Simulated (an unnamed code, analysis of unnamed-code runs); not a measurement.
# V_K centre in CaF2: hyperfine coupling, PBE0, part 2 of 2

Aim: the hyperfine coupling of the V_K centre in CaF2, to be set beside the measurement. Set-up: PBE0, 24-site cell, PBE lattice, 420 eV, k: the zone centre alone, relaxed with the hybrid. The model is a cell of 24 host atoms. The isotropic coupling follows from the spin density at the nucleus, the nuclear g-factor and the total spin. Exact exchange opens the gap, stiffens bonds and lessens the self-interaction error, at many times the cost.

unnamed code; PBE0, 24-site cell, PBE lattice, 420 eV, k: the zone centre alone, relaxed with the hybrid.

So far: The structure; Relaxation, charge +1.

In doubt: the hybrid run may have settled on a false gap or state (step 2), so the values of those runs are not to be relied on.

## (2) Relaxation, charge +1 (continued)

Level of this step: plane-wave PAW DFT, PBE0; relaxation of all atoms of a defect supercell (unnamed code).

Step by step:

```tsv
step	energy less that of the first step (eV)	largest force component (eV/Å)
1	0.0000	2.2204
2	-0.6948	0.4303
3	-0.8360	0.2132
4	-0.8521	0.1119
5	-0.8565	0.0178
6	-0.8565	0.0180
```

The run keeps the 8 symmetry operations that it works with, so distortions that break them were not tested.

The atoms that moved most (Å):

```tsv
atom	dx	dy	dz	length
Ca16	-0.128	0.128	0.000	0.181
Ca10	0.128	-0.128	0.000	0.181
F20	0.000	0.000	-0.149	0.149
F24	0.000	0.000	0.149	0.149
Ca22	0.048	0.048	-0.006	0.068
Ca4	-0.048	-0.048	0.006	0.068
Ca19	-0.048	-0.048	-0.006	0.068
Ca1	0.048	0.048	0.006	0.068
```

Neighbours of the ideal centre at the end:

```tsv
atom	distance (Å)
F5	0.976
F3	0.976
Ca16	2.129
Ca10	2.129
F9	3.053
F14	3.053
F8	3.053
F15	3.053
F11	3.053
F17	3.053
F18	3.053
F12	3.053
```

Read from the output:

| Item | Value |
| --- | --- |
| free energy | -27528.4943 eV |
| total moment | 1 μB |
| integral of the absolute spin density | 1.118 μB |
| spin contamination | 0.006182 |

The relaxation ends 36 meV an atom lower, with a largest force component of 0.018 eV/Å.

## (3) Contact spin densities

The relaxed structure is kept, and the final numbers are taken at the final level and k-points.

This step: plane-wave PAW DFT, PBE0; single point of a defect supercell.

Input file point/input.yaml:

```yaml
crystal:
  lattice:
    - [0.0, 5.51043522, 5.51043522]
    - [5.51043522, 0.0, 5.51043522]
    - [5.51043522, 5.51043522, 0.0]
  atoms:
    - { symbol: Ca, position: [0.000509797, 0.000509797, 0.008207933] }
    - { symbol: F, position: [0.126126204, 0.126126204, 0.123873796] }
    - { symbol: F, position: [0.338546383, 0.338546383, 0.411453617] }
    - { symbol: Ca, position: [0.000509797, 0.000509797, 0.490772473] }
    - { symbol: F, position: [0.161453617, 0.161453617, 0.588546383] }
    - { symbol: F, position: [0.373873796, 0.373873796, 0.876126204] }
    - { symbol: Ca, position: [0.000592555, 0.499407445, 0.0] }
    - { symbol: F, position: [0.125785976, 0.625105408, 0.130200111] }
    - { symbol: F, position: [0.374214024, 0.874894592, 0.381091495] }
    - { symbol: Ca, position: [-0.023240503, 0.523240503, 0.5] }
    - { symbol: F, position: [0.125785976, 0.625105408, 0.618908505] }
    - { symbol: F, position: [0.374214024, 0.874894592, 0.869799889] }
    - { symbol: Ca, position: [0.499407445, 0.000592555, 0.0] }
    - { symbol: F, position: [0.625105408, 0.125785976, 0.130200111] }
    - { symbol: F, position: [0.874894592, 0.374214024, 0.381091495] }
    - { symbol: Ca, position: [0.523240503, -0.023240503, 0.5] }
    - { symbol: F, position: [0.625105408, 0.125785976, 0.618908505] }
    - { symbol: F, position: [0.874894592, 0.374214024, 0.869799889] }
    - { symbol: Ca, position: [0.499490203, 0.499490203, -0.008207933] }
    - { symbol: F, position: [0.611486478, 0.611486478, 0.138513522] }
    - { symbol: F, position: [0.878348264, 0.878348264, 0.371651736] }
    - { symbol: Ca, position: [0.499490203, 0.499490203, 0.509227527] }
    - { symbol: F, position: [0.621651736, 0.621651736, 0.628348264] }
    - { symbol: F, position: [0.888513522, 0.888513522, 0.861486478] }
total_charge: 1
basis:
  ecutwfc: 420
  xc_grid: 2
hamiltonian:
  xc: pbe0
kpoints:
  mp_grid: { grid: [1, 1, 1] }
magnetization:
  spin_polarized: true
  initial_magnetization: 1
  spin_locking: { lock_magnetization: hard }
scf:
  occupations: { method: fermi_dirac, width: 0.01 }
  max_iter: 120
output:
  forces: true
  efg: {}
  eigenvalues: true
checkpoint:
  read: "../relax.run"
```

On the command line:

```console
dft run input.yaml --threads 2 --pin off --max-ram 3768MiB --backend cpu --events-out ev --progress --plain --runs-dir out
```

Numbers of over 12 decimals in the logs are rounded to 6 here.

What it wrote:

```text
[...]
Crystal: 24 atoms, lattice volume = 334.648 Å³
Basis set: ecut = 420 eV, 6567 PW (Γ), exchange–correlation on 108×108×108 points (8 copies of the dense FFT grid, shifted against one another)
Bands: 120, of which v1, the nominal top of the filled ones, is band 96 counted from 1 (95 counted from 0)
Symmetry: 8 space group operations
[...]
k-points: 1
[...]
Stability of the state it starts from, as read at its close in the collinear treatment: not read, because the functional holds exact exchange (a hybrid, or Hartree-Fock), whose exchange loop this test does not read (fock_operator); its run was given moments
[...]
Frozen-core exchange: fock
[...]
atom   5  F  V_zz =   +26.826389   η = 0.0833   by run symmetry: allowed
[...]
atom   8  F  V_zz =    -0.673351   η = 0.4723   by run symmetry: allowed
[...]
atom   9  F  V_zz =    -0.673351   η = 0.4723   by run symmetry: allowed
[...]
atom  10  Ca V_zz =    -0.038186   η = 0.2177   by run symmetry: allowed
[...]
atom  11  F  V_zz =    -0.673351   η = 0.4723   by run symmetry: allowed
[...]
atom  14  F  V_zz =    -0.673351   η = 0.4723   by run symmetry: allowed
[...]
atom  15  F  V_zz =    -0.673351   η = 0.4723   by run symmetry: allowed
[...]
atom  16  Ca V_zz =    -0.038186   η = 0.2177   by run symmetry: allowed
[...]
atom  17  F  V_zz =    -0.673351   η = 0.4723   by run symmetry: allowed
[...]
--- Band table (eV) ---
[...]
[key lines of the parts left out:]
Magnetization: 1.0000 μB (96.0000 up, 95.0000 down)
Free energy (F): -27528.494284 eV
Fermi energy:    2.738527 (↑ 6.093692, ↓ 2.733990) eV
```

Run time: 23 s. Hardware: 2 threads of Intel Xeon Platinum 8488C (Sapphire Rapids), shared host; peak memory 0.78 GiB; 43 s of CPU time.

Reading the cycles: dr2 is the Hartree energy of the density residual (eV), the measure of convergence; HF is the Harris–Foulkes estimate of the energy, which meets the free energy F at convergence.

This step gave:

```yaml
free_energy: -27528.4943 eV
total_moment: 1 μB
integral_of_the_absolute_spin_density: 1.118 μB
spin_contamination: 0.006182
```

The largest moments in the atoms' spheres: F5 0.47, F3 0.47, F24 0.01, F20 0.01, Ca10 0.00, Ca16 0.00 μB.

Contact couplings A = (2/3) μ0 ge μB gN μN ρs / (2S h), for each element's most abundant magnetic isotope:

```tsv
atom	isotope	distance from the centre (Å)	contact spin density (e/Å³)	A (MHz)
F3	19F	0.98	0.824	513.9
F5	19F	0.98	0.824	513.9
F20	19F	3.98	0.0106	6.6
F24	19F	3.98	0.0106	6.6
Ca10	43Ca	2.13	-0.0628	2.8
Ca16	43Ca	2.13	-0.0628	2.8
F8	19F	3.05	-0.00174	-1.1
F9	19F	3.05	-0.00174	-1.1
F11	19F	3.05	-0.00174	-1.1
F12	19F	3.05	-0.00174	-1.1
```

## (4) Results

```yaml
19f_of_the_f2_molecule_contact_part: 513.9 MHz
integral_of_the_absolute_spin_density: 1.12 μB
time_of_the_whole_chain: 2.4 min on 2 threads
```

What this shows: 19F of the F2- molecule, contact part: computed 513.9 MHz, measured 748.3 MHz; 234.4 MHz (31 %) below the measurement. Only the isotropic (Fermi contact) part is computed, with core polarisation; no vibrational averaging. Limits: the zone centre alone is a coarse sampling for this cell; the periodic copies of the defect are only 7.8 Å apart.

[Logs are printed without paths, hosts, clocks, repeated set-up lines and the standing remarks that a program may print on its own settings, such as how far it seeks lower states.]

[Hosts, paths, dates, database ids (printed as entryN), source tags and the programs' standing remarks are cut or masked in the printed files.]

[For some hosts the program warned that the k-mesh of the response run may be too coarse for force constants and the static dielectric constant; such warnings are not shown here.]
